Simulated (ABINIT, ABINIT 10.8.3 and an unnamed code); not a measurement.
# PbS (Galena): one GW calculation in two programs

Aim: repeat a many-body step on PbS (Galena) in a second program.

Program: ABINIT 10.8.3 and the unnamed code. Level of theory: PBE and many-body steps on it, plane waves. Results are calculated unless marked as measured.

The database entry behind the starting cell differs from later determinations by our own check (about 0.1 % short), so it need not match the best structure at ambient conditions.

## Step 1: Set-up

Symmetry: Fm-3m, No. 225, cubic system. Conventional cell: a = 5.931 Å, b = 5.931 Å, c = 5.931 Å, α = 90.00°, β = 90.00°, γ = 90.00°. Nearest to Pb lie 6 S at 2.97 Å. Nearest to S lie 6 Pb at 2.97 Å. Farther neighbours and most contacts between anions are not listed.

The cell and positions come from the Crystallography Open Database and are kept as given unless a step says otherwise. Spin-orbit coupling is left out unless a step names it.

## Step 2: Empty states on the mesh, 6×6×6 mesh, 357 bands

This step: ABINIT 10.8.3; DFT, PBE, plane waves, norm-conserving pseudopotentials.

The sums over transitions need many empty states on a uniform mesh; this step solves for them.

run.abi

```
acell 3*1.0 Angstrom
rprim 
  0.000000000000 2.965750000000 2.965750000000
  2.965750000000 -0.000000000000 2.965750000000
  2.965750000000 2.965750000000 0.000000000000
ntypat 2
znucl 82 16
natom 2
typat 1 2
xred 
  0.000000000000 0.000000000000 0.000000000000
  0.500000000000 0.500000000000 0.500000000000
pp_dirpath "pseudos"
pseudos "Pb.upf, S.upf"
ecut 32
ngkpt 6 6 6
nshiftk 1
shiftk 0 0 0
kptopt 1
chksymbreak 0
irdden 1
istwfk *1
nband 357
prtvol 0
optdriver 6
gwr_task "HDIAGO"
paral_kgb 0
occopt 1
indata_prefix "in"
outdata_prefix "out"
tmpdata_prefix "tmp"
```

Run with:

```bash
OMP_NUM_THREADS=1 mpirun -n 8 abinit run.abi > log
```

Numbers of over 12 decimals in the logs are rounded to 6 here.

The log of the run:

```text
.Version 10.8.3 of ABINIT. v10.8.2 released Aug 2026.

 Symmetries : space group Fm -3 m (#225); Bravais cF (face-center cubic)
[... echo of the input left out ...]
== DATASET  1 ==================================================================
-   mpi_nproc: 8, omp_nthreads: 1 (-1 if OMP is not activated)

--- !DatasetInfo
iteration_state: {dtset: 1, }
dimensions: {natom: 2, nkpt: 16, mband: 357, nsppol: 1, nspinor: 1, nspden: 1, mpw: 3071, }
cutoff_energies: {ecut:  32.0, pawecutdg:  -1.0, }
[...]
Direct band gap semiconductor
 Fundamental gap:     0.362 (eV)
   VBM:     7.111 (eV) at k: [ 5.0000E-01,  0.0000E+00,  0.0000E+00]
   CBM:     7.473 (eV) at k: [ 5.0000E-01,  0.0000E+00,  0.0000E+00]
 Direct gap:         0.362 (eV) at k: [ 5.0000E-01,  0.0000E+00,  0.0000E+00]

== END DATASET(S) ==============================================================
================================================================================

 -outvars: echo values of variables after computation  --------
           etotal      0.0000000000E+00
            nband         357
             nkpt          16
          spgroup         225
 [... the other variables as echoed above ...]

 Calculation completed.
```

Hardware: 8 MPI ranks of Arm Neoverse V1, shared host.

Numbers from this step:

```
gap                                                           : 0.3621 eV
k of the valence top                                          : 0.5, 0, 0
k of the conduction bottom                                    : 0.5, 0, 0
least direct gap                                              : 0.3621 eV
k points computed                                             : 16
lowest point of the top converged band, above the valence top : 187.0895 eV
```

On this mesh the gap is 0.362 eV.

The density comes from a self-consistent run that is not shown.

## Step 3: Screening, 6×6×6 mesh, 150 bands, screening to 176.9 eV

The RPA dielectric matrix is built and inverted for each q.

This step: RPA screening on PBE, plane waves, norm-conserving pseudopotentials.

Edit run.abi of step 2 so:

```diff
@@ -20,10 +20,11 @@
 chksymbreak 0
-irdden 1
 istwfk *1
-nband 357
-prtvol 0
-optdriver 6
-gwr_task "HDIAGO"
-paral_kgb 0
 occopt 1
+irdwfk 1
+optdriver 3
+nband 150
+ecuteps 6.5
+inclvkb 2
+awtr 1
+symchi 1
 indata_prefix "in"
```

The log of the run:

```text
.Version 10.8.3 of ABINIT. v10.8.2 released Aug 2026.

 Symmetries : space group Fm -3 m (#225); Bravais cF (face-center cubic)
[... echo of the input left out ...]
== DATASET  1 ==================================================================
-   mpi_nproc: 8, omp_nthreads: 1 (-1 if OMP is not activated)

--- !DatasetInfo
iteration_state: {dtset: 1, }
dimensions: {natom: 2, nkpt: 16, mband: 150, nsppol: 1, nspinor: 1, nspden: 1, mpw: 3071, }
cutoff_energies: {ecut:  32.0, pawecutdg:  -1.0, }
electrons: {nelect:   2.80000000E+01, charge:   0.00000000E+00, occopt:   1.00000000E+00, tsmear:   1.00000000E-02, }

 SCREENING: Calculation of the susceptibility and dielectric matrices

 Based on a program developped by R.W. Godby, V. Olevano, G. Onida, and L. Reining.
 Incorporated in ABINIT by V. Olevano, G.-M. Rignanese, and M. Torrent.
.Using double precision arithmetic ; gwpc =  8

[... cell and pseudopotentials left out ...]
--------------------------------------------------------------------------------

 ==== K-mesh for the wavefunctions ====
 Number of points in the irreducible wedge :    16
[... list of points left out ...]
 Together with 48 symmetry operations and time-reversal symmetry
 yields   216 points in the full Brillouin Zone.

 ==== Q-mesh for the screening function ====
 Number of points in the irreducible wedge :    16
[... list of points left out ...]
 Together with 48 symmetry operations and time-reversal symmetry
 yields   216 points in the full Brillouin Zone.

 setmesh: FFT mesh size selected  =    30x   30x   30
          total number of points  =        27000

 vcoul_init : cutoff-mode = AUXILIARY_FUNCTION
 q-points for optical limit:   1
     1)      0.000010    0.000020    0.000030

- screening: taking advantage of time-reversal symmetry
- Maximum band index for partially occupied states nbvw = 14
- Remaining bands to be divided among processors   nbcw = 136
- Number of bands treated by each node ~17

 Number of electrons calculated from density =   28.0000; Expected =   28.0000
 average of density, n =  0.079529
 r_s =    1.4425
 omega_plasma =   27.2032 [eV]

 calculating chi0 at frequencies [eV] :
  1    0.000000E+00    0.000000E+00
  2    0.000000E+00    2.720317E+01

--------------------------------------------------------------------------------
  q-point number  1        q = ( 0.000000, 0.000000, 0.000000) [r.l.u.]
--------------------------------------------------------------------------------
[... chi0 elements left out ...]
 For q-point:  0.000010 0.000020 0.000030
  dielectric constant =  31.0695
  dielectric constant without local fields =  33.1164

  Average fulfillment of the sum rule on Im[epsilon] for q-point    1 :     80.24  [%]
[... wings left out ...]
  q-point number  2        q = ( 0.166667, 0.000000, 0.000000) [r.l.u.]
--------------------------------------------------------------------------------
[... chi0 elements left out ...]
  Average fulfillment of the sum rule on Im[epsilon] for q-point    2 :     93.25  [%]

 [... 14 further q-points ...]
```

Hardware: 8 MPI ranks.

Numbers from this step:

```
ε∞ with local fields, on this mesh, along the program's q direction : 31.07
the same without local fields                                       : 33.12
plasma frequency                                                    : 27.20 eV
plane waves in the screening matrix                                 : 283
```

Local fields lower ε∞ by 6 %.

## Step 4: ABINIT, norm-conserving, Godby-Needs plasmon pole

The self-energy is evaluated for the states that the input lists, and the levels follow from it, in one-shot runs by the linearised quasiparticle equation.

This step: G0W0 on PBE, plane waves, norm-conserving pseudopotentials.

Edit run.abi of step 3 so:

```diff
@@ -23,8 +23,17 @@
 irdwfk 1
-optdriver 3
+optdriver 4
 nband 150
+gwcalctyp 0
+ecutsigx 32
+symsigma 1
+nkptgw 2
+kptgw 
+  0.5000000000 0.0000000000 0.0000000000
+  0.0000000000 0.0000000000 0.0000000000
+bdgw 
+  12 17
+  12 17
 ecuteps 6.5
-inclvkb 2
-awtr 1
-symchi 1
+irdscr 1
+ppmodel 1
 indata_prefix "in"
```

The log of the run:

```text
.Version 10.8.3 of ABINIT. v10.8.2 released Aug 2026.

 Symmetries : space group Fm -3 m (#225); Bravais cF (face-center cubic)
[... echo of the input left out ...]
== DATASET  1 ==================================================================
-   mpi_nproc: 8, omp_nthreads: 1 (-1 if OMP is not activated)

--- !DatasetInfo
iteration_state: {dtset: 1, }
dimensions: {natom: 2, nkpt: 16, mband: 150, nsppol: 1, nspinor: 1, nspden: 1, mpw: 3071, }
cutoff_energies: {ecut:  32.0, pawecutdg:  -1.0, }
electrons: {nelect:   2.80000000E+01, charge:   0.00000000E+00, occopt:   1.00000000E+00, tsmear:   1.00000000E-02, }

 SIGMA: Calculation of the GW corrections

 Based on a program developped by R.W. Godby, V. Olevano, G. Onida, and L. Reining.
 Incorporated in ABINIT by V. Olevano, G.-M. Rignanese, and M. Torrent.
.Using double precision arithmetic ; gwpc =  8

[... cell and pseudopotentials left out ...]
--------------------------------------------------------------------------------

 ==== K-mesh for the wavefunctions ====
 Number of points in the irreducible wedge :    16
[... list of points left out ...]
 Together with 48 symmetry operations and time-reversal symmetry
 yields   216 points in the full Brillouin Zone.

 ==== Q-mesh for screening function ====
 Number of points in the irreducible wedge :    16
[... list of points left out ...]
 Together with 48 symmetry operations and time-reversal symmetry
 yields   216 points in the full Brillouin Zone.

 vcoul_init : cutoff-mode = AUXILIARY_FUNCTION
 q-points for optical limit:   1
     1)      0.000010    0.000020    0.000030
 setmesh: FFT mesh size selected  =    45x   45x   45
          total number of points  =        91125

 Number of electrons calculated from density =   28.0000; Expected =   28.0000
 average of density, n =  0.079529
 r_s =    1.4425
 omega_plasma =   27.2032 [eV]

 === KS Band Gaps ===
  >>>> For spin  1
   Minimum direct gap =   0.3621 [eV], located at k-point      :   0.5000  0.0000  0.0000
   Fundamental gap    =   0.3621 [eV], Top of valence bands at :   0.5000  0.0000  0.0000
                                       Bottom of conduction at :   0.5000  0.0000  0.0000
 SIGMA fundamental parameters:
 PLASMON POLE MODEL  1
 number of plane-waves for SigmaX                 3071
 number of plane-waves for SigmaC and W            283
 number of plane-waves for wavefunctions          3071
 number of bands                                   150
 number of independent spin polarizations            1
 number of spinorial components                      1
 number of k-points in IBZ                          16
 number of q-points in IBZ                          16
 number of symmetry operations                      48
 number of k-points in BZ                          216
 number of q-points in BZ                          216
 number of frequencies for dSigma/dE                 9
 frequency step for dSigma/dE [eV]                0.25
 number of omega for Sigma on real axis              0
 max omega for Sigma on real axis  [eV]           0.00
 zcut for avoiding poles [eV]                     0.10

 EPSILON^-1 parameters (SCR file):
 dimension of the eps^-1 matrix on file            283
 dimension of the eps^-1 matrix used               283
 number of plane-waves for wavefunctions          3071
 number of bands                                   150
 number of q-points in IBZ                          16
 number of frequencies                               2
 number of real frequencies                          1
 number of imag frequencies                          1

 matrix elements of self-energy operator (all in [eV])

 Perturbative Calculation

--- !SelfEnergy_ee
iteration_state: {dtset: 1, }
kpoint     : [   0.500,    0.000,    0.000, ]
spin       : 1
KS_gap     :    0.362
QP_gap     :    0.648
Delta_QP_KS:    0.285
data: !SigmaeeData |
     Band     E0 <VxcDFT>   SigX SigC(E0)      Z dSigC/dE  Sig(E)    E-E0       E
       12   5.324 -13.031 -15.876   1.959   0.767  -0.303 -13.711  -0.680   4.644
       13   5.324 -13.031 -15.876   1.959   0.767  -0.303 -13.711  -0.680   4.644
       14   7.111 -13.946 -15.143   0.631   0.784  -0.275 -14.390  -0.443   6.668
       15   7.473  -9.983  -6.763  -3.416   0.808  -0.237 -10.141  -0.158   7.315
       16   9.069 -10.964  -7.342  -3.594   0.808  -0.238 -10.941   0.023   9.092
       17   9.069 -10.964  -7.342  -3.594   0.808  -0.238 -10.941   0.023   9.092

--- !SelfEnergy_ee
iteration_state: {dtset: 1, }
kpoint     : [   0.000,    0.000,    0.000, ]
spin       : 1
KS_gap     :    7.387
QP_gap     :    8.244
Delta_QP_KS:    0.858
data: !SigmaeeData |
     Band     E0 <VxcDFT>   SigX SigC(E0)      Z dSigC/dE  Sig(E)    E-E0       E
[...]
15  12.321 -12.027  -7.000  -4.803   0.785  -0.274 -11.851   0.176  12.497
       16  12.321 -12.027  -7.000  -4.803   0.785  -0.274 -11.851   0.176  12.497
       17  12.321 -12.027  -7.000  -4.803   0.785  -0.274 -11.851   0.176  12.497

== END DATASET(S) ==============================================================
================================================================================

 -outvars: echo values of variables after computation  --------
           etotal      0.0000000000E+00
            nband         150
             nkpt          16
          spgroup         225
 [... the other variables as echoed above ...]

 Calculation completed.
```

Hardware: 8 MPI ranks.

Numbers from this step:

| Property | Result |
| --- | --- |
| G0W0 gap on the points computed | 0.6470 eV |
| starting gap on the mesh | 0.3621 eV |
| k of the valence top | 0.5, 0, 0 |
| k of the conduction bottom | 0.5, 0, 0 |
| Z at the valence top | 0.784 |
| Z at the conduction bottom | 0.808 |
| least direct G0W0 gap on the computed points | 0.6470 eV |

The gap on the mesh goes from 0.36 eV to 0.65 eV, a correction of +0.28 eV.

## Step 5: unnamed code, norm-conserving, Godby-Needs plasmon pole

This step: unnamed code; G0W0 on PBE, plane waves, norm-conserving pseudopotentials.

G0W0 replaces the xc potential by the self-energy, built once from these orbitals. Only a window of levels is corrected, while the sums run over the empty bands that the input names.

input.yaml

```yaml
crystal:
  lattice:
    - [0.0, 2.96575, 2.96575]
    - [2.96575, 0.0, 2.96575]
    - [2.96575, 2.96575, 0.0]
  atoms:
    - { symbol: Pb, position: [0.0, 0.0, 0.0] }
    - { symbol: S, position: [0.5, 0.5, 0.5] }
kpoints:
  mp_grid: { grid: [6, 6, 6] }
hamiltonian:
  xc: pbe
  pseudopotentials: { kind: nc, accuracy: stringent }
scf:
  occupations: { method: fixed }
gw:
  n_empty_bands: 136
  ecut_chi: 176.87
  qp_bands: [v2, c2]
  qp_kpoints: [[0.5, 0.0, 0.0], [0.0, 0.0, 0.0]]
  screening: { model: godby_needs }
  pair_densities: pseudo
  plasmon_pole_fit_frequency: 27.2032
basis:
  ecutwfc: 870.76
```

Run with:

```bash
dft run input.yaml --threads 8 --pin off --max-ram 14745MiB --backend cpu --events-out ev --progress --plain --runs-dir out
```

The log of the run:

```text
Warning: basis.ecutwfc = 870.76 eV is below the records' recommended 1197.300995 eV, and the density's cutoff is lower with it unless basis.ecutrho_ratio is high enough to keep the records' density cutoff: compare with a run at a higher cutoff
Engine: dft, aarch64-unknown-linux-gnu
Pseudopotentials: kind: nc
Pseudopotential: Pb, nc, valence charge 22, recommended cutoff 1197.300995 eV (normal), Pb.nc.paw (PseudoDojo's, or run here from an input of PseudoDojo's; its table is named by hamiltonian.pseudopotentials.accuracy)
Pseudopotential: S, nc, valence charge 6, recommended cutoff 770 eV (normal), S.nc.paw (PseudoDojo's, or run here from an input of PseudoDojo's; its table is named by hamiltonian.pseudopotentials.accuracy)
Functional definition: PBE
  parameter kappa = 0.804
  parameter beta = 0.066725
  exchange = pbe_x(kappa = kappa, mu = beta*pi^2/3)
  correlation = pbe_c(beta = beta)
Crystal: 2 atoms, lattice volume = 52.172 Å³
Basis set: ecut = 870.76 eV, 3071 PW (Γ)
Bands: 18, of which v1, the nominal top of the filled ones, is band 14 counted from 1 (13 counted from 0)
Symmetry: 48 space group operations
Space group: Fm-3m (ITA 225), of the structure as read, at distance tolerance 3.7e-5 Å
k-points: 16 of 216
Non-local potential: Pb, projectors of the file, l = 0: 2, l = 1: 2, l = 2: 2, l = 3: 1
Non-local potential: S, projectors of the file, l = 0: 2, l = 1: 2, l = 2: 2
Initial density: superposition of atomic densities (chi_scale 0.1, normalization cell, long waves kept (reshape's long-wave potential 0.00 eV rms))
Initial wavefunctions: pseudopotential atomic-orbital guess
Functional: x = pbe(κ = 0.804, μ = 0.219515), c = pbe(β = 0.066725)
SCF iter   1: F=—  HF=-6009.318432 eV  |F-HF|=—  |Δ(HF+E_count)|=         —  Δρ=3.06e-2  dr2=1.05e0  ethr=3.10e-3  ⟨swp⟩=5.0  Hψ=1248  notcnv=0  defer=21
preconditioner: auto → none  [insulator: Δε(μ)=0.734 eV  Ē_g=15.361 eV  n_scr=14 (ndim 8)  ℏωp=23.0 eV  f_vac=0.000  ε∞_Penn≈3.2]
SCF iter   2: F=—  HF=-6009.087104 eV  |F-HF|=—  |Δ(HF+E_count)|=   2.31e-1  Δρ=1.58e-2  dr2=1.58e-1  ethr=3.10e-3  ⟨swp⟩=3.1  Hψ=574  notcnv=0  defer=22
SCF iter   3: F=—  HF=-6009.050505 eV  |F-HF|=—  |Δ(HF+E_count)|=   3.66e-2  Δρ=5.81e-3  dr2=1.43e-2  ethr=5.63e-4  ⟨swp⟩=2.9  Hψ=488  notcnv=0  defer=28
SCF iter   4: F=—  HF=-6009.053325 eV  |F-HF|=—  |Δ(HF+E_count)|=   2.82e-3  Δρ=8.33e-4  dr2=3.02e-4  ethr=5.11e-5  ⟨swp⟩=2.1  Hψ=385  notcnv=0  defer=27
SCF iter   5: F=—  HF=-6009.053441 eV  |F-HF|=—  |Δ(HF+E_count)|=   1.15e-4  Δρ=1.82e-4  dr2=9.09e-6  ethr=1.08e-6  ⟨swp⟩=2.0  Hψ=468  notcnv=0  defer=27
SCF iter   6: F=—  HF=-6009.053448 eV  |F-HF|=—  |Δ(HF+E_count)|=   7.29e-6  Δρ=1.21e-4  dr2=5.88e-6  ethr=3.25e-8  ⟨swp⟩=2.0  Hψ=512  notcnv=0  defer=19
SCF iter   7: F=—  HF=-6009.053446 eV  |F-HF|=—  |Δ(HF+E_count)|=   1.93e-6  Δρ=4.72e-5  dr2=8.42e-7  ethr=2.10e-8  ⟨swp⟩=2.0  Hψ=491  notcnv=0  defer=19
SCF iter   8: F=-6009.053446 eV  HF=-6009.053446 eV  |F-HF|=1.73e-8  |Δ(HF+E_count)|=   3.25e-7  Δρ=7.91e-6  dr2=2.17e-8  ethr=3.57e-10  ⟨swp⟩=5.5  Hψ=1517  notcnv=0
SCF 1 converged in 8 iterations: F = -6009.053446 eV  dr2 = 2.17e-8
NSCF: frozen V_eff on 16 k-points
G₀W₀ screening: q 1/16
[... further progress lines ...]
NSCF: frozen V_eff on 1 k-points
NSCF: frozen V_eff on 1 k-points
SCF converged after 8 iterations
Free energy (F): -6009.053446 eV
Harris-Foulkes:  -6009.053446 eV  (|F-HF|=1.73e-8)
Internal energy: -6009.053446 eV  (E = F + TS)
E sigma→0 (E₀):  -6009.053446 eV
Fermi energy:    9.913392 eV
--- Per-component energies (eV) ---
  E_band       = -714.730973
  E_kinetic    = 1707.842923
  E_local      = -5640.882456  (includes V_loc(G=0)·N_el)
  E_nonlocal   = 416.636552
  E_hartree    = 1761.043803
  E_xc         = -1010.566178
  E_vxc        = -720.408937  (∫ρ·V_xc dr)
  E_ewald      = -3243.128090
  E_smearing   = -0.000000  (= −TS)
  E_closure    = 0.000000  (closes the sum)
  Σ components = -6009.053446   (vs F -6009.053446, Δ=0.00e0)
--- Band table (eV; the first three rows and the last of 16) ---
  k-point 0: bands = [... 10 lower, 3.8775, 7.7368, 7.7368, 7.7368, 15.1235, 15.1235, 15.1235, 16.6174]
  k-point 1: bands = [... 10 lower, 3.1289, 7.8103, 7.8103, 8.2881, 13.3260, 13.9247, 13.9247, 16.5827]
  k-point 2: bands = [... 10 lower, 1.7879, 8.0001, 8.0001, 9.1783, 11.3852, 12.4660, 12.4660, 17.2783]
  k-point 15: bands = [... 10 lower, 2.1278, 5.0811, 5.9401, 8.1063, 13.0726, 14.1649, 15.0077, 16.7814]
--- G₀W₀: ω_p = 27.2032 eV, 216 q-points, 136 empty bands' worth ---
  eigenvalues of the whole cell's RPA ε∞ on this k-mesh (on a slab, of 1 + 4πα/V) = 31.0631, 31.0631, 31.0631; static W/v taken at q = 0 is 0.032193
  GN-PPA: 4748750/16721079 pairs with Re ω̃² < 0 across q-mesh
  bands read: the sum over 150 bands ends inside a degenerate multiplet in 3 slots, whose members it reads at an even weight; the widest, k=2: bands 150 to 151 (counted from 1) at 1/2 each
    ik  band        ε_KS         Σx   Σc(E_QP)       V_xc       Z   E_QP_lin       E_QP  E_QP is
     0    13      7.7368   -15.7536     2.4301   -12.6442  0.7655     7.0539     7.0574  root
     0    14      7.7368   -15.7536     2.4301   -12.6442  0.7655     7.0539     7.0574  root
     0    15     15.1235    -7.0022    -4.8540   -12.0274  0.7836    15.2951    15.2948  root
     0    16     15.1235    -7.0022    -4.8540   -12.0274  0.7836    15.2951    15.2948  root
     3    13      8.1269   -15.9037     2.1938   -13.0312  0.7678     7.4452     7.4483  root
     3    14      9.9134   -15.1705     0.7555   -13.9465  0.7839     9.4440     9.4449  root
     3    15     10.2756    -6.7634    -3.3811    -9.9829  0.8076    10.1141    10.1140  root
     3    16     11.8716    -7.3431    -3.5925   -10.9636  0.8070    11.8996    11.8996  root
```

It took 27 s on 8 threads; peak memory 1 GiB; 3.4 min of CPU time.

Numbers from this step:

* G0W0 gap on the points computed: 0.6691 eV
* starting gap on the mesh: 0.3622 eV
* Z at the valence top: 0.7839
* Z at the conduction bottom: 0.8076
* k of the valence top: 0, 0, -0.5
* k of the conduction bottom: 0, 0, -0.5
* gap by the linearised equation: 0.6702 eV

Against G0W0 in ABINIT (6×6×6 mesh, 150 bands, screening to 176.9 eV, Godby-Needs plasmon pole), the gap moves by +0.022 eV.

(Part 1 of 2 ends here.)

[Paths, hosts, dates, memory and timing lines, banners, echoed tables and standing remarks are left out of the program output.]

[Logs are printed without paths, hosts, clocks, repeated set-up lines and the standing remarks that a program may print on its own settings, such as how far it seeks lower states.]

[Runs of the session that timed out or met a known fault of the program may be left out.]

[Hosts, paths, dates, database ids (printed as entryN), source tags and the programs' standing remarks are cut or masked in the printed files.]

[G0W0 gaps are taken among the corrected bands and points alone; a level outside them can change the order at an edge.]

[Where the unnamed code stands beside ABINIT at settings called matched, ABINIT's density can come from a denser mesh and the files from another edition; pairs whose starting gaps differed by over 0.03 eV were left out, so agreement reads better than it is.]
